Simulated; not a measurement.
In doubt: masses and optical values from hybrid runs of this build are listed as unsure (in some of the runs), which bears on the screening that GW takes from such a start.

System: Mg2Ge (Fm-3m).

The database entry behind the starting cell differs from later determinations by our own check (0.1 to 0.3 % short, probably kX units), so it need not match the best structure at ambient conditions.

```xyz
3
Lattice="0.0000 3.1890 3.1890 3.1890 0.0000 3.1890 3.1890 3.1890 0.0000" Properties=species:S:1:pos:R:3 pbc="T T T"
Mg    1.5945    1.5945    1.5945
Mg    4.7835    4.7835    4.7835
Ge    0.0000    0.0000    0.0000
```

The cell and positions come from the Crystallography Open Database and are kept as given unless a step says otherwise.

Gaps computed with an electronic-structure code without a self-energy: HSE06 0.52 eV, PBE0 1.15 eV and LDA 0.13 eV.

Question: What gap should G0W0 on HSE06 give (4×4×4 mesh, 193 empty bands, screening to 120 eV, PAW set soft_1 files)?

About 0.64 eV: on its mesh the run moves the gap from 0.52 eV by +0.11 eV. Among the scalar-relativistic levels given, HSE06 is nearest (−0.12 eV). Bands and cutoff are finite, so the gap is not at the basis limit. The miss can reach some tenths of an eV and take either sign; the mesh is an error of its own. The 4×4×4 mesh is coarse for this cell (its supercell is 18 Å along the shortest edge). The RPA ε∞ on it, from the HSE06 start, is 20.61; such meshes misread the long-range screening, most where the gap is narrow. The many-body steps are scalar-relativistic: spin-orbit coupling is not in them.

Wall times in the study that this comes from, which may hold more runs than are used here (Mg2Ge, 3 atoms, cutoff 420 eV), all on 1 × NVIDIA GB200 (shared by up to 2 runs) with 24 threads of Arm Neoverse V2, shared host:

| run | level | k-mesh | empty bands | screening cutoff | frequencies | wall time |
| --- | --- | --- | --- | --- | --- | --- |
| SCF and bands | HSE06 | 4×4×4 | – | – | – | 3.7 s |
| G0W0 | HSE06 | 4×4×4 | 193 | 120 eV | contour deformation | 6.9 s |
| SCF and bands | PBE0 | 4×4×4 | – | – | – | 3.5 s |
| SCF and bands | LDA | 6×6×6 | – | – | – | 1.4 s |

[Paths, hosts, dates, memory and timing lines, banners, echoed tables and standing remarks are left out of the program output.]

[Logs are printed without paths, hosts, clocks, repeated set-up lines and the standing remarks that a program may print on its own settings, such as how far it seeks lower states.]

[Runs of the session that timed out or met a known fault of the program may be left out.]

[Cells called generated may have been cut or substituted from an entry of the Crystallography Open Database or the Materials Project.]

[Hosts, paths, dates, database ids (printed as entryN), source tags and the programs' standing remarks are cut or masked in the printed files.]
